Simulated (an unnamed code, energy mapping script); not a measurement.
## GdPd3: energy mapping under PBE+U (6 eV)

Wanted: the magnetic order of GdPd3, its couplings and an estimate of its ordering temperature, by PBE+U (6 eV).

Program: the unnamed code. Level of theory: PBE with U = 6 eV on Gd f, ortho-atomic projectors; plane waves, U on orthogonalised atomic orbitals unless named otherwise, collinear spin, no spin–orbit coupling. Results are calculated unless marked as measured.

The database entry behind the starting cell differs from later determinations by our own check (about 0.3 % short), so it need not match the best structure at ambient conditions.

## 1. The structure

The structure is cubic, space group Pm-3m (No. 221). Conventional cell: a = 4.080 Å, b = 4.080 Å, c = 4.080 Å, α = 90.00°, β = 90.00°, γ = 90.00°. Nearest to Gd lie 12 Pd at 2.88 Å. Pd has 4 Gd at 2.88 Å and 8 Pd at 2.88 Å nearest. Farther neighbours are not listed.

The U corrects the self-interaction that lets semilocal functionals spread d and f electrons too far. Its value here is typed, not computed.

## 2. Probe run

One run in the crystal's own cell, under PBE with U = 5.4 eV on Gd f, ortho-atomic projectors, shows which elements keep a moment. Transition or f elements with 0.3 μB or more enter the spin model; moments induced on other atoms do not.

The input, input.yaml:

```yaml
crystal:
  lattice:
    - [4.08, 0.0, 0.0]
    - [0.0, 4.08, 0.0]
    - [0.0, 0.0, 4.08]
  atoms:
    - { symbol: Gd, position: [0.0, 0.0, 0.0], spin: 7.0 }
    - { symbol: Pd, position: [0.0, 0.5, 0.5] }
    - { symbol: Pd, position: [0.5, 0.0, 0.5] }
    - { symbol: Pd, position: [0.5, 0.5, 0.0] }
magnetization:
  spin_polarized: true
kpoints:
  mp_grid: { grid: [10, 10, 10] }
hamiltonian:
  xc: pbe
  hubbard:
    sites: [{ species: Gd, l: f, u_eff: 5.4 }]
    projectors: ortho-atomic
scf:
  occupations: { method: fermi_dirac, width: 0.1 }
output:
  eigenvalues: true
```

Launch:

```bash
> dft run input.yaml --threads 4 --pin off --max-ram 8192MiB --backend cpu --events-out ev --progress --plain --runs-dir out
```

Numbers of over 12 decimals in the logs are rounded to 6 here.

What it wrote:

```text
Engine: dft, aarch64-unknown-linux-gnu
Pseudopotentials: kind: paw
Pseudopotential: Gd, paw, valence charge 18, recommended cutoff 420 eV (normal), Gd.paw
Pseudopotential: Pd, paw, valence charge 18, recommended cutoff 420 eV (normal), Pd.paw
Functional definition: PBE
  parameter kappa = 0.804
  parameter beta = 0.066725
  exchange = pbe_x(kappa = kappa, mu = beta*pi^2/3)
  correlation = pbe_c(beta = beta)
Crystal: 4 atoms, lattice volume = 67.917 Å³
Basis set: ecut = 420 eV, 1357 PW (Γ)
Bands: 48, of which v1, the nominal top of the filled ones, is band 36 counted from 1 (35 counted from 0)
Symmetry: 48 space group operations
Space group: Pm-3m (ITA 221), of the structure as read, at distance tolerance 4.1e-5 Å
Magnetic group: BNS 221.92 (UNI 1594), of the structure as read, at distance tolerance 4.1e-5 Å
k-points: 56 of 1000
Non-local potential: Gd, projectors of the file, l = 0: 3, l = 1: 2, l = 2: 2, l = 3: 3
Non-local potential: Pd, projectors of the file, l = 0: 2, l = 1: 2, l = 2: 2, l = 3: 1
PAW form: soft (Blöchl's): semilocal exchange-correlation on the pseudo side does not see the compensation charge
PAW one-centre angular grid: Gd, 590 points (default); XC on 64 Gauss nodes
PAW one-centre angular grid: Pd, 590 points (default); XC on 64 Gauss nodes
Initial density: superposition of atomic densities (chi_scale 0.1, normalization cell, long waves kept (reshape's long-wave potential 0.00 eV rms))
Starting moments: Σ|m| = 7 μB on 1 of 4 sites
Initial wavefunctions: pseudopotential atomic-orbital guess
Functional: x = pbe(κ = 0.804, μ = 0.219515), c = pbe(β = 0.066725)
SCF iter   1: F=—  HF=-30270.110046 eV  |F-HF|=—  |Δ(HF+E_count)|=         —  Δρ=1.71e-1 (↑1.71e-1 ↓1.64e-1)  dr2=1.25e2  dr2_m=1.07e-1  M=7.145 μB ∫|m|=7.316 μB  β_m=0.30  ethr=3.10e-3  ⟨swp⟩=6.1  Hψ=18960  notcnv=0
Mixer restart at iter 1: flushing history
preconditioner: auto → Kerker (q_TF=auto, 2.755 Å⁻¹)  [metal: Δε(μ)=0.013 eV  Ē_g=9.386 eV  σ=0.100 eV  W_gap=0.03  n_scr=26 (ndim 8)  ℏωp=30.6 eV  f_vac=0.000  D(μ)=3.74/eV (n_scr^D=32)]
spin=Collinear: Kerker preconditioning applied to the charge; magnetization (m = ρ↑ − ρ↓) channel mixes plain (no charge-response kernel on spin).
SCF iter   2: F=—  HF=-30254.511535 eV  |F-HF|=—  |Δ(HF+E_count)|=    1.56e1  Δρ=4.94e-2 (↑4.70e-2 ↓4.94e-2)  dr2=9.48e0  dr2_m=1.22e-1  M=7.089 μB ∫|m|=7.151 μB  β_m=0.35  ethr=3.10e-3  ⟨swp⟩=3.9  Hψ=12678  notcnv=0  defer=3
SCF iter   3: F=—  HF=-30253.257220 eV  |F-HF|=—  |Δ(HF+E_count)|=    1.25e0  Δρ=2.42e-2 (↑1.88e-2 ↓2.42e-2)  dr2=6.67e-1  dr2_m=1.06e-1  M=7.102 μB ∫|m|=7.167 μB  β_m=0.52  ethr=3.10e-3  ⟨swp⟩=2.5  Hψ=10052  notcnv=0  defer=85
[...]
SCF iter   7: F=—  HF=-30253.833320 eV  |F-HF|=—  |Δ(HF+E_count)|=   3.50e-4  Δρ=3.44e-4 (↑3.44e-4 ↓3.04e-4)  dr2=2.55e-4  dr2_m=1.71e-6  M=7.099 μB ∫|m|=7.280 μB  β_m=0.93  ethr=3.06e-6  ⟨swp⟩=2.0  Hψ=7381  notcnv=0  defer=113
SCF iter   8: F=—  HF=-30253.833317 eV  |F-HF|=—  |Δ(HF+E_count)|=   2.61e-6  Δρ=1.03e-4 (↑9.77e-5 ↓1.03e-4)  dr2=2.03e-5  dr2_m=3.73e-7  M=7.099 μB ∫|m|=7.281 μB  β_m=0.97  ethr=3.55e-7  ⟨swp⟩=2.0  Hψ=8072  notcnv=0  defer=113
SCF iter   9: F=—  HF=-30253.833314 eV  |F-HF|=—  |Δ(HF+E_count)|=   3.58e-6  Δρ=2.78e-5 (↑2.27e-5 ↓2.78e-5)  dr2=1.38e-6  dr2_m=1.12e-7  M=7.099 μB ∫|m|=7.281 μB  β_m=0.98  ethr=2.82e-8  ⟨swp⟩=2.4  Hψ=8677  notcnv=0  defer=113
SCF iter  10: F=—  HF=-30253.833314 eV  |F-HF|=—  |Δ(HF+E_count)|=   1.85e-7  Δρ=4.93e-6 (↑4.93e-6 ↓4.89e-6)  dr2=7.23e-8  dr2_m=1.32e-9  M=7.099 μB ∫|m|=7.281 μB  β_m=0.99  ethr=1.91e-9  ⟨swp⟩=2.2  Hψ=8598  notcnv=0  defer=113
SCF iter  11: F=-30253.833314 eV  HF=-30253.833314 eV  |F-HF|=8.35e-9  |Δ(HF+E_count)|=   1.20e-8  Δρ=2.30e-6 (↑1.38e-6 ↓2.30e-6)  dr2=1.42e-8  dr2_m=3.37e-10  M=7.099 μB ∫|m|=7.281 μB  ethr=1.00e-10  ⟨swp⟩=7.1  Hψ=18215  notcnv=0
SCF 1 converged in 11 iterations: F = -30253.833314 eV  dr2 = 1.42e-8
[...]
SCF converged after 11 iterations
Magnetization: 7.0990 μB (39.5495 up, 32.4505 down)
Absolute magnetization: 7.2812 μB (∫|ρ↑−ρ↓|, with the PAW one-centre terms)
Spin contamination: 0.0555 ħ² per cell (⟨S²⟩ above its minimum at these occupations)
Per-site moments (μB) at R_I (Å): [(7.025411, 1.190061), (-0.023738, 1.190061), (-0.023738, 1.190061), (-0.023738, 1.190061)]
Free energy (F): -30253.833314 eV
Harris-Foulkes:  -30253.833314 eV  (|F-HF|=8.35e-9)
Internal energy: -30253.783431 eV  (E = F + TS)
E sigma→0 (E₀):  -30253.808372 eV
Entropy (-TS):   -0.049883 eV (-12.471 meV/atom)
Fermi energy:    18.952214 eV
--- Per-component energies (eV) ---
  E_band       = -377.570118
  E_kinetic    = 1958.063195
  E_local      = -7170.835521  (includes V_loc(G=0)·N_el)
  E_nonlocal   = 935.946623
  E_hartree    = 2953.526481
  E_xc         = -744.830161
  E_vxc        = -895.080514  (∫ρ·V_xc dr)
  E_hubbard    = 0.163653  (on-site DFT+U / exact-exchange correction)
  E_vhub       = -18.710912  (the Hubbard potential's part of the band-sum identity)
  E_paw        = -17700.227152  (= ΣΔE_a)
  E_vpaw       = -1094.006594  (= ΣTr[D̂ρ^β])
  E_aug_tail   = 0.000555  (compensation charges beyond the density's cutoff)
  E_ewald      = -10485.591104
  E_smearing   = -0.049883  (= −TS)
  E_closure    = -0.000000  (closes the sum)
  Σ components = -30253.833314   (vs F -30253.833314, Δ=0.00e0)
--- Band table (eV; the first three rows and the last of 112) ---
  k-point 0 ↑: bands = [... 32 lower, 16.5666, 17.8773, 17.8773, 18.3944, 18.8554, 18.8554, 18.8554, 22.4414, ... 8 higher]
  k-point 1 ↑: bands = [... 32 lower, 16.6123, 17.8187, 17.8886, 18.3316, 18.6604, 18.6604, 18.8556, 21.5793, ... 8 higher]
  k-point 2 ↑: bands = [... 32 lower, 16.7374, 17.6559, 17.9116, 18.1529, 18.1737, 18.1737, 18.8561, 20.3592, ... 8 higher]
  k-point 55 ↓: bands = [... 32 lower, 21.3961, 21.3961, 21.3961, 21.7734, 21.7734, 21.7734, 22.6922, 22.6922, ... 8 higher]
Occupation matrices written to <dir>
```

Wall time 8.7 s (4 threads of Arm Neoverse V1, shared host); peak memory 0.62 GiB; 33 s of CPU time.

Spin moment in the sphere by atom:

| atom | spin moment in the sphere (μB) |
| --- | --- |
| Gd1 | 7.03 |
| Pd2 | -0.02 |
| Pd3 | -0.02 |
| Pd4 | -0.02 |

The run ends ferromagnetic; Gd carries the moments.

## 3. A run to fix the orbital filling

A corrected shell can settle in several orbital fillings. One parallel run, with an occupation width a fifth wider than the orders use, therefore is to supply the occupation matrices. All orders start from them.

input.yaml: that of step 2 with these lines changed.

```diff
@@ -17,6 +17,6 @@
   hubbard:
-    sites: [{ species: Gd, l: f, u_eff: 5.4 }]
+    sites: [{ species: Gd, l: f, u_eff: 6.0 }]
     projectors: ortho-atomic
 scf:
-  occupations: { method: fermi_dirac, width: 0.1 }
+  occupations: { method: fermi_dirac, width: 0.12 }
 output:
```

What it wrote:

```text
[...]
Crystal: 4 atoms, lattice volume = 67.917 Å³
Basis set: ecut = 420 eV, 1357 PW (Γ)
Bands: 48, of which v1, the nominal top of the filled ones, is band 36 counted from 1 (35 counted from 0)
Symmetry: 48 space group operations
[...]
k-points: 56 of 1000
[...]
Starting moments: Σ|m| = 7 μB on 1 of 4 sites
[...]
SCF iter   1: F=—  HF=-30270.034530 eV  |F-HF|=—  |Δ(HF+E_count)|=         —  Δρ=1.71e-1 (↑1.71e-1 ↓1.64e-1)  dr2=1.24e2  dr2_m=1.20e-1  M=7.148 μB ∫|m|=7.342 μB  β_m=0.30  ethr=3.10e-3  ⟨swp⟩=5.9  Hψ=18872  notcnv=0
[...]
SCF iter  11: F=-30253.827181 eV  HF=-30253.827181 eV  |F-HF|=8.47e-9  |Δ(HF+E_count)|=   1.76e-8  Δρ=1.92e-6 (↑1.40e-6 ↓1.92e-6)  dr2=1.34e-8  dr2_m=1.15e-10  M=7.100 μB ∫|m|=7.293 μB  ethr=1.14e-10  ⟨swp⟩=5.5  Hψ=17493  notcnv=0
SCF 1 converged in 11 iterations: F = -30253.827181 eV  dr2 = 1.34e-8
[...]
the search or the solves at the SCF's close seem to have found levels that the self-consistency loop had missed (the run counts 1). By its estimate they hold under 1e-12 electrons; where the run keeps them, the occupations were computed again with them
SCF converged after 11 iterations
Magnetization: 7.1003 μB (39.5501 up, 32.4499 down)
Absolute magnetization: 7.2930 μB (∫|ρ↑−ρ↓|, with the PAW one-centre terms)
[...]
Per-site moments (μB) at R_I (Å): [(7.029768, 1.190061), (-0.025368, 1.190061), (-0.025368, 1.190061), (-0.025368, 1.190061)]
Free energy (F): -30253.827181 eV
[...]
Internal energy: -30253.751745 eV  (E = F + TS)
E sigma→0 (E₀):  -30253.789463 eV
Entropy (-TS):   -0.075436 eV (-18.859 meV/atom)
Fermi energy:    18.966160 eV
[...]
--- Band table (eV; the first three rows and the last of 112) ---
  k-point 0 ↑: bands = [... 32 lower, 16.5637, 17.8738, 17.8738, 18.3914, 18.8513, 18.8513, 18.8513, 22.4382, ... 8 higher]
  k-point 1 ↑: bands = [... 32 lower, 16.6092, 17.8152, 17.8850, 18.3286, 18.6563, 18.6563, 18.8515, 21.5769, ... 8 higher]
  k-point 2 ↑: bands = [... 32 lower, 16.7338, 17.6524, 17.9077, 18.1499, 18.1697, 18.1697, 18.8520, 20.3570, ... 8 higher]
  k-point 55 ↓: bands = [... 32 lower, 21.4124, 21.4124, 21.4124, 21.7701, 21.7701, 21.7701, 22.9730, 22.9730, ... 8 higher]
Occupation matrices written to <dir>
```

Elapsed: 10 s, on 4 threads; peak memory 0.64 GiB; 38 s of CPU time.

Read from the output:

| Property | Result |
| --- | --- |
| final state | ferromagnetic |
| electrons in the corrected shells | 7.046 e |
| largest moment | 7.03 μB |

## 4. Parallel start in cell A (8 atoms)

Each cell gets its own parallel run on the same mesh, so that most of the mesh error cancels in the differences.

The input, input.yaml:

```yaml
crystal:
  lattice:
    - [-4.08, 0.0, -4.08]
    - [0.0, -4.08, -4.08]
    - [-4.08, -4.08, 0.0]
  atoms:
    - { symbol: Gd, position: [0.5, 0.5, 0.5], spin: 7.0 }
    - { symbol: Gd, position: [0.0, 0.0, 0.0], spin: 7.0 }
    - { symbol: Pd, position: [0.5, 0.0, 0.5] }
    - { symbol: Pd, position: [0.0, 0.5, 0.0] }
    - { symbol: Pd, position: [0.0, 0.5, 0.5] }
    - { symbol: Pd, position: [0.5, 0.0, 0.0] }
    - { symbol: Pd, position: [0.5, 0.5, 0.0] }
    - { symbol: Pd, position: [0.0, 0.0, 0.5] }
magnetization:
  spin_polarized: true
kpoints:
  mp_grid: { grid: [8, 8, 8] }
hamiltonian:
  xc: pbe
  hubbard:
    sites:
      - { species: Gd, l: f, u_eff: 6.0 }
      - { site: 0, l: f, u_eff: 6.0, starting_ns: [{ spin: up, occupation_matrix: gd1_major }, { spin: down, occupation_matrix: gd1_minor }] }
      - { site: 1, l: f, u_eff: 6.0, starting_ns: [{ spin: up, occupation_matrix: gd1_major }, { spin: down, occupation_matrix: gd1_minor }] }
    projectors: ortho-atomic
    occupation_matrices:
      gd1_major:
        matrix:
          - [0.999, 0.0, 0.0, 0.0, 0.0, 0.0, 0.0]
          - [0.0, 0.999, 0.0, 0.0, 0.0, 0.0, 0.0]
          - [0.0, 0.0, 0.999, 0.0, 0.0, 0.0, 0.0]
          - [0.0, 0.0, 0.0, 0.999, 0.0, 0.0, 0.0]
          - [0.0, 0.0, 0.0, 0.0, 0.999, 0.0, 0.0]
          - [0.0, 0.0, 0.0, 0.0, 0.0, 0.999, 0.0]
          - [0.0, 0.0, 0.0, 0.0, 0.0, 0.0, 0.999]
      gd1_minor:
        matrix:
          - [0.006, 0.0, 0.0, 0.0, 0.0, 0.0, 0.0]
          - [0.0, 0.008, 0.0, 0.0, 0.0, 0.002, 0.0]
          - [0.0, 0.0, 0.008, 0.0, 0.0, 0.0, -0.002]
          - [0.0, 0.0, 0.0, 0.009, 0.0, 0.0, 0.0]
          - [0.0, 0.0, 0.0, 0.0, 0.008, 0.0, 0.0]
          - [0.0, 0.002, 0.0, 0.0, 0.0, 0.007, 0.0]
          - [0.0, 0.0, -0.002, 0.0, 0.0, 0.0, 0.007]
scf:
  occupations: { method: fermi_dirac, width: 0.1 }
output:
  eigenvalues: true
  write_density: true
  write_potential: true
  elf: true
  volumetric_format: npy
```

What it wrote:

```text
Warning: crystal.symmetry: narrowed to the stabiliser of the occupation matrices — unitary ops 96 → 32; lowered by the specified shells (site 0, l: f), (site 1, l: f); largest admitted image defect 1.3e-15, smallest excluded 5.6e-4 — at a rounding scale rather than a splitting's, so precision (not physics) most likely lowered the group: (i) a fixed point transcribed at too few decimals — re-emit the block at full precision (to 7 decimals or more, rounded to nearest) from a symmetrised source (a converged report's `n_mat` / `n_mat_spinor`) (of a frozen-density pass: in the run whose state it reads); [rest of the remark cut]
[...]
Crystal: 8 atoms, lattice volume = 135.835 Å³
Basis set: ecut = 420 eV, 2685 PW (Γ)
Bands: 95, of which v1, the nominal top of the filled ones, is band 72 counted from 1 (71 counted from 0)
Symmetry: 32 space group operations
k-points: 59 of 512
[...]
Starting moments: Σ|m| = 14 μB on 2 of 8 sites
[...]
SCF iter   1: F=—  HF=-60544.971130 eV  |F-HF|=—  |Δ(HF+E_count)|=         —  Δρ=4.35e-1 (↑2.11e-1 ↓4.35e-1)  dr2=7.98e2  dr2_m=3.75e1  M=7.285 μB ∫|m|=7.291 μB  β_m=0.30  ethr=3.10e-3  ⟨swp⟩=5.3  Hψ=39115  notcnv=0  defer=12
[...]
SCF iter   5: F=—  HF=-60505.505326 eV  |F-HF|=—  |Δ(HF+E_count)|=    2.32e0  Δρ=1.34e-2 (↑1.34e-2 ↓1.12e-2)  dr2=8.13e-1  dr2_m=2.04e-2  M=14.211 μB ∫|m|=14.553 μB  β_m=0.30  ethr=6.68e-4  ⟨swp⟩=5.2  Hψ=29085  notcnv=0  defer=762
[...]
spin-set hold released at iteration 5 (site moments contracting): the magnetisation degrees of freedom join the quasi-Newton model from the next iteration; the mixer history was flushed
SCF iter   6: F=—  HF=-60506.509160 eV  |F-HF|=—  |Δ(HF+E_count)|=    1.00e0  Δρ=7.24e-3 (↑7.24e-3 ↓5.80e-3)  dr2=1.88e-1  dr2_m=6.19e-3  M=14.203 μB ∫|m|=14.562 μB  β_m=0.62  ethr=5.64e-4  ⟨swp⟩=3.7  Hψ=17702  notcnv=0  defer=859
[...]
SCF iter  15: F=-60507.629988 eV  HF=-60507.629988 eV  |F-HF|=3.64e-10  |Δ(HF+E_count)|=   2.94e-8  Δρ=4.92e-7 (↑4.92e-7 ↓4.44e-7)  dr2=9.68e-10  dr2_m=9.89e-11  M=14.182 μB ∫|m|=14.570 μB  ethr=6.94e-11  ⟨swp⟩=1.5  Hψ=28037  notcnv=0
SCF 1 converged in 15 iterations: F = -60507.629988 eV  dr2 = 9.68e-10
[...]
SCF converged after 15 iterations
Magnetization: 14.1823 μB (79.0911 up, 64.9089 down)
Absolute magnetization: 14.5698 μB (∫|ρ↑−ρ↓|, with the PAW one-centre terms)
[...]
Per-site moments (μB) at R_I (Å): [(7.027826, 1.190061), (7.027826, 1.190061), (-0.026079, 1.190061), (-0.026079, 1.190061), (-0.026079, 1.190061), (-0.026079, 1.190061), (-0.026078, 1.190061), (-0.026078, 1.190061)]
Free energy (F): -60507.629988 eV
[...]
Internal energy: -60507.522061 eV  (E = F + TS)
E sigma→0 (E₀):  -60507.576024 eV
Entropy (-TS):   -0.107928 eV (-13.491 meV/atom)
Fermi energy:    18.935697 eV
[...]
--- Specified on-site occupations, and those of the state reported ---
  electrons in the specified blocks: 14.0920 specified, 14.0926 found
  site 1 (l=f) ↓: largest change of an orbital's occupation 0.0007; electrons 0.0530 specified, 0.0512 found; spectral distance 0.0011
[...]
site 0 (l=f) ↑: largest change of an orbital's occupation 0.0003; electrons 6.9930 specified, 6.9951 found; spectral distance 0.0008
[...]
--- Band table (eV; the first three rows and the last of 118) ---
  k-point 0 ↑: bands = [... 68 lower, 17.8787, 17.8787, 18.3959, 18.5304, 18.5304, 18.5304, 18.8568, 18.8568, ... 19 higher]
  k-point 1 ↑: bands = [... 68 lower, 17.8515, 17.8515, 18.2926, 18.2926, 18.3164, 18.5363, 18.6517, 18.6517, ... 19 higher]
  k-point 2 ↑: bands = [... 68 lower, 17.7388, 17.7388, 17.7782, 17.7782, 18.0472, 18.0717, 18.1050, 18.1050, ... 19 higher]
  k-point 58 ↓: bands = [... 68 lower, 21.4645, 21.4645, 22.1075, 22.4051, 22.4051, 22.9267, 22.9702, 22.9702, ... 19 higher]
Occupation matrices written to <dir>
```

Run time: 66 s. Hardware: 4 threads; peak memory 1.4 GiB; 4 min of CPU time.

Spin moment in the sphere by atom:

| atom | spin moment in the sphere (μB) |
| --- | --- |
| Gd1 | 7.03 |
| Gd2 | 7.03 |
| Pd3 | -0.03 |
| Pd4 | -0.03 |
| Pd5 | -0.03 |
| Pd6 | -0.03 |
| Pd7 | -0.03 |
| Pd8 | -0.03 |

The run ends ferromagnetic.

Spin density in the ac plane at fractional y = 0.000, with atoms of Gd and Pd within 0.2 Å of it.

Values in e/Å³, 16 rows by 16 columns, each cell a mean:
```
10  7  1  0  0  0  0  0  0  0  0  0  0  0  1  5
 3  3  1  0  0  0  0  0  0  0  0  0  0  0  0  1
 0  0  0  0  0  0  0  0  0  0  0  0  0  0  0  0
 0  0  0  0  0  0  0  0  0  0  0  0  0  0  0  0
 0  0  0  0  0  0  0  0  0  0  0  0  0  0  0  0
 0  0  0  0  0  0  0  0  0  0  0  0  0  0  0  0
 0  0  0  0  0  0  0  0  0  0  0  0  0  0  0  0
 0  0  0  0  0  0  0  0  0  0  0  0  0  0  0  0
 0  0  0  0  0  0  0  0  0  0  0  0  0  0  0  0
 0  0  0  0  0  0  0  0  0  0  0  0  0  0  0  0
 0  0  0  0  0  0  0  0  0  0  0  0  0  0  0  0
 0  0  0  0  0  0  0  0  0  0  0  0  0  0  0  0
 0  0  0  0  0  0  0  0  0  0  0  0  0  0  0  0
 1  0  0  0  0  0  0  0  0  0  0  0  0  0  1  1
 5  1  0  0  0  0  0  0  0  0  0  0  0  0  3  7
13  5  1  0  0  0  0  0  0  0  0  0  0  0  3 10
```
Columns run along a (5.8 Å), rows up along c (5.8 Å). Atoms in or near the plane, at fractional coordinates: Gd at (0.00, 0.00), Pd at (0.50, 0.50), Pd at (0.50, 0.00), Pd at (0.00, 0.50).

ELF in the ac plane at fractional y = 0.000, with atoms of Gd and Pd within 0.2 Å of it. It is the smooth field of the valence electrons, not physical close to the nuclei.

Ten even steps from '0' (0.13) to '9' (0.82), each cell a mean:
```
5893014534520189
9994012455421028
5762001123211101
0110011111111110
1000122111111122
4211135531111245
5421135454111354
2531125325311253
3441114534511145
5542111455521124
3331111123321011
0111111111110000
1011112111100243
7301134432101699
9830135454201798
2971035325410595
```
Columns run along a (5.8 Å), rows up along c (5.8 Å). Atoms in or near the plane, at fractional coordinates: Gd at (0.00, 0.00), Pd at (0.50, 0.50), Pd at (0.50, 0.00), Pd at (0.00, 0.50).

(Continued in part 2 of 3.)

[Logs and program files are shortened in this print: banners, set-up blocks, solver, clock and traceback lines can be left out without a mark of their own.]

[Logs are printed without paths, hosts, clocks, repeated set-up lines and the standing remarks that a program may print on its own settings, such as how far it seeks lower states.]

[Hosts, paths, dates, database ids (printed as entryN), source tags and the programs' standing remarks are cut or masked in the printed files.]

[Where a cell is said to come from a database of computed structures, the database is the Materials Project.]
